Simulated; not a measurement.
# Cost against accuracy in the optics of TiS2 (model structure), part 2 of 2

How far do the settings move the optical read-outs of TiS2 (model structure)? The cell was made here by substitution or stacking, whether or not such a phase is known.

DFT, PBE, plane-wave PAW, default files, scalar-relativistic, independent-particle optical response without local fields.

So far. Step 6 (Functional PBEsol): The strongest peak goes from 1.55 to 1.51 eV, at about the same cost. Step 7 (Uniaxial strain, x +6.0 %): The strongest peak, at 1.55 eV before, now lies at 3.81 eV, at 2.3 times the base run's time.

### 8. Biaxial strain, x +6.0 %, y +6.0 %

Deforming the cell changes overlaps and with them gaps and oscillator strengths.

File input.yaml:

```yaml
crystal:
  lattice:
    - [3.5623491152, 3.0e-09, 0.0]
    - [-1.7811745602, 3.0850848294, 0.0]
    - [0.0, 0.0, 41.2126579198]
  atoms:
    - { symbol: Ti, position: [0.0, 0.0, 0.2303724956] }
    - { symbol: Ti, position: [0.6666666667, 0.3333333333, 0.3692210637] }
    - { symbol: S, position: [0.6666666667, 0.3333333333, 0.2649985346] }
    - { symbol: S, position: [0.3333333333, 0.6666666667, 0.1954170689] }
    - { symbol: S, position: [0.0, 0.0, 0.4040786219] }
    - { symbol: S, position: [0.3333333333, 0.6666666667, 0.3344484641] }
  periodic: [true, true, false]
kpoints:
  mp_grid: { grid: [11, 11, 1] }
scf:
  occupations: { method: fermi_dirac, width: 0.1 }
hamiltonian:
  xc: pbe
  pseudopotentials: { kind: paw }
output:
  optics:
    e_range: [0, 12]
    de: 0.05
    sigma: 0.1
    drude_damping: 0.05
    nscf_kmesh: { grid: [18, 18, 1] }
    bands: { spectra_wanted_up_to: 12 }
```

Command:

```console
$ dft run input.yaml --threads 4 --pin off --max-ram 8192MiB --backend cpu --events-out ev --progress --plain --runs-dir out
```

Numbers of over 12 decimals in the logs are rounded to 6 here.

Output:

```text
[...]
Crystal: 6 atoms, lattice volume = 452.933 Å³
Basis set: ecut = 420 eV, 8747 PW (Γ)
Bands: 30, of which v1, the nominal top of the filled ones, is band 24 counted from 1 (23 counted from 0)
[...]
k-points: 16 of 121 (time reversal used)
[...]
SCF 1 converged in 13 iterations: F = -8615.029582 eV  dr2 = 6.87e-13
[...]
SCF converged after 13 iterations
Free energy (F): -8615.029582 eV
[...]
Fermi energy:    -6.083622 eV
[...]
(head of the table of spectra)
# eps_inf(xx yy zz) = 7.380122 7.380122 3.494014
# eps_inf_bands = all
# eps_inf_summed_bands(xx yy zz) = 7.372247 7.372247 3.485845
# eps_inf_completed(xx yy zz) = 7.380122 7.380122 3.494014
# k_sum = mesh_cells
# eps2_relative_error = 0.0010
# eps_inf_relative_error = 0.0039
# smearing_carriers = left_out (output.optics.smearing_carriers)
# f_sum_n_eff(xx yy zz) = 34.271786 34.271786 34.204541 of n_electrons = 48.000000
# f_sum_n_eff_momentum_only(xx yy zz) = 37.370612 37.370612 37.385718
# n_bands = 102
# n_bands_set_by = photon_energy
# valid_up_to_ev = 21.239355
# evaluated_top_ev = 80.750000
# all_electron_strengths = true
# band_completion = completed
# lanczos_steps = 5
# wanted_up_to_ev = 12.000000
# change_inside_cells = 0.0001 (estimated)
```

Elapsed: 95 s, on 4 threads of Intel Xeon Platinum 8559C (Emerald Rapids), shared host; peak memory 2.1 GiB; 5.9 min of CPU time.

Read-outs, printed or worked out from the files:

```
static polarisability along x                         : 20.92 Å
onset (0.5 % absorbance, or the direct gap if higher) : 0.4935 eV
strongest absorbance peak                             : 3.486 eV
peak absorbance                                       : 25.79 %
least direct gap on the mesh                          : 0.4935 eV
bands summed                                          : 102
spectra valid up to                                   : 21.24 eV
program's estimate of the k-sum error in Im epsilon   : 0.1 %
electrons in the f-sum                                : 34.27
```

The atoms keep their fractional positions in the strained cell; they aren't relaxed.

The absorbance of the free sheet has structure finer than the step of the table below, so its rows give means over 0.25 eV, whole bins alone (the curve runs from 0.3 to 12 eV). Peaks (eV: height): base run 1.550: 28.0, 4.150: 27.2, 5.150: 23.8, 8.250: 15.2, 10.150: 23.9; biaxial strain, x +6.0 %, y +6.0 % 1.700: 25.3, 3.500: 25.7, 6.950: 10.6, 9.900: 22.2.

The runs together. The absorbance of the free sheet by photon energy; means over each step:

| photon energy (eV) | base run (%) | biaxial strain, x +6.0 %, y +6.0 % (%) |
| --- | --- | --- |
| 0.50 | 1.86 | 1.91 |
| 0.75 | 3.78 | 6.03 |
| 1.00 | 6.72 | 7.35 |
| 1.25 | 13.2 | 9.53 |
| 1.50 | 25.7 | 17.1 |
| 1.75 | 19.5 | 22.5 |
| 2.00 | 10.6 | 12.7 |
| 2.25 | 7.39 | 8.05 |
| 2.50 | 6.40 | 8.17 |
| 2.75 | 6.83 | 12.3 |
| 3.00 | 11.6 | 14.9 |
| 3.25 | 12.3 | 18.6 |
| 3.50 | 12.7 | 24.2 |
| 3.75 | 18.3 | 21.7 |
| 4.00 | 24.1 | 20.6 |
| 4.25 | 24.8 | 20.2 |
| 4.50 | 21.1 | 20.5 |
| 4.75 | 21.0 | 15.7 |
| 5.00 | 22.2 | 16.1 |
| 5.25 | 21.2 | 13.1 |
| 5.50 | 15.6 | 11.0 |
| 5.75 | 14.8 | 9.89 |
| 6.00 | 15.5 | 6.92 |
| 6.25 | 11.2 | 4.59 |
| 6.50 | 8.45 | 4.72 |
| 6.75 | 9.08 | 6.82 |
| 7.00 | 6.15 | 9.54 |
| 7.25 | 5.65 | 4.15 |
| 7.50 | 4.71 | 4.37 |
| 7.75 | 5.22 | 6.02 |
| 8.00 | 9.64 | 7.91 |
| 8.25 | 14.4 | 9.90 |
| 8.50 | 11.2 | 13.6 |
| 8.75 | 13.0 | 16.8 |
| 9.00 | 15.8 | 19.7 |
| 9.25 | 18.9 | 21.2 |
| 9.50 | 20.5 | 20.8 |
| 9.75 | 20.7 | 21.6 |
| 10.00 | 23.3 | 21.5 |
| 10.25 | 23.5 | 19.6 |
| 10.50 | 23.1 | 19.3 |
| 10.75 | 21.6 | 19.7 |
| 11.00 | 21.4 | 20.1 |
| 11.25 | 21.6 | 19.4 |
| 11.50 | 20.2 | 19.7 |
| 11.75 | 20.1 | 19.7 |

The strongest peak, at 1.55 eV before, now lies at 3.49 eV (another peak of like height takes the lead), at about the same cost.

### 9. Runs side by side

Missteps, static runs and runs along another axis are left out of this table.

Times are for 4 threads of Intel Xeon Platinum 8559C (Emerald Rapids), shared host. Results by setting:

| no. | run | strongest absorbance peak (eV) | time | memory (GiB) |
| --- | --- | --- | --- | --- |
| 1 | spectrum | 1.547 | 98 s | 2.0 |
| 2 | coarser mesh, 12×12×1 | 1.547 | 67 s | 2.0 |
| 3 | functional PBEsol | 1.514 | 1.8 min | 2.0 |
| 4 | uniaxial strain, x +6.0 % | 3.806 | 3.8 min | 3.3 |
| 5 | biaxial strain, x +6.0 %, y +6.0 % | 3.486 | 95 s | 2.1 |

### 10. Outcome

| Quantity | Value |
| --- | --- |
| strongest absorbance peak | 1.55 eV |
| peak absorbance | 28.0 % |

In words: In the base run the highest peak of the absorbance, the carriers’ rise at the lowest energies apart, is 28.0 % of normally incident light, at 1.55 eV (E ∥ x, up to 12 eV). In the base run ε includes the program's bounded estimate of what the bands above those summed add. The carriers' damping of 0.05 eV is typed, not computed; it shapes the response at the lowest energies. The run has no spin polarisation; magnetic order or correlation, untested here, could change the spectrum. In the base run the cell is 41.2 Å high, and the in-plane polarisability is (ε − 1) times that height over 4π; a run in another cell uses its own height. Bands touch or overlap by little at this level, so the carriers are few and their weight hangs on smearing, mesh and functional. The Fermi-Dirac width of 0.1 eV acts as an electron temperature of 1200 K in the carriers' term.

[Logs are printed without paths, hosts, clocks, repeated set-up lines and the standing remarks that a program may print on its own settings, such as how far it seeks lower states.]

[Hosts, paths, dates, database ids (printed as entryN), source tags and the programs' standing remarks are cut or masked in the printed files.]
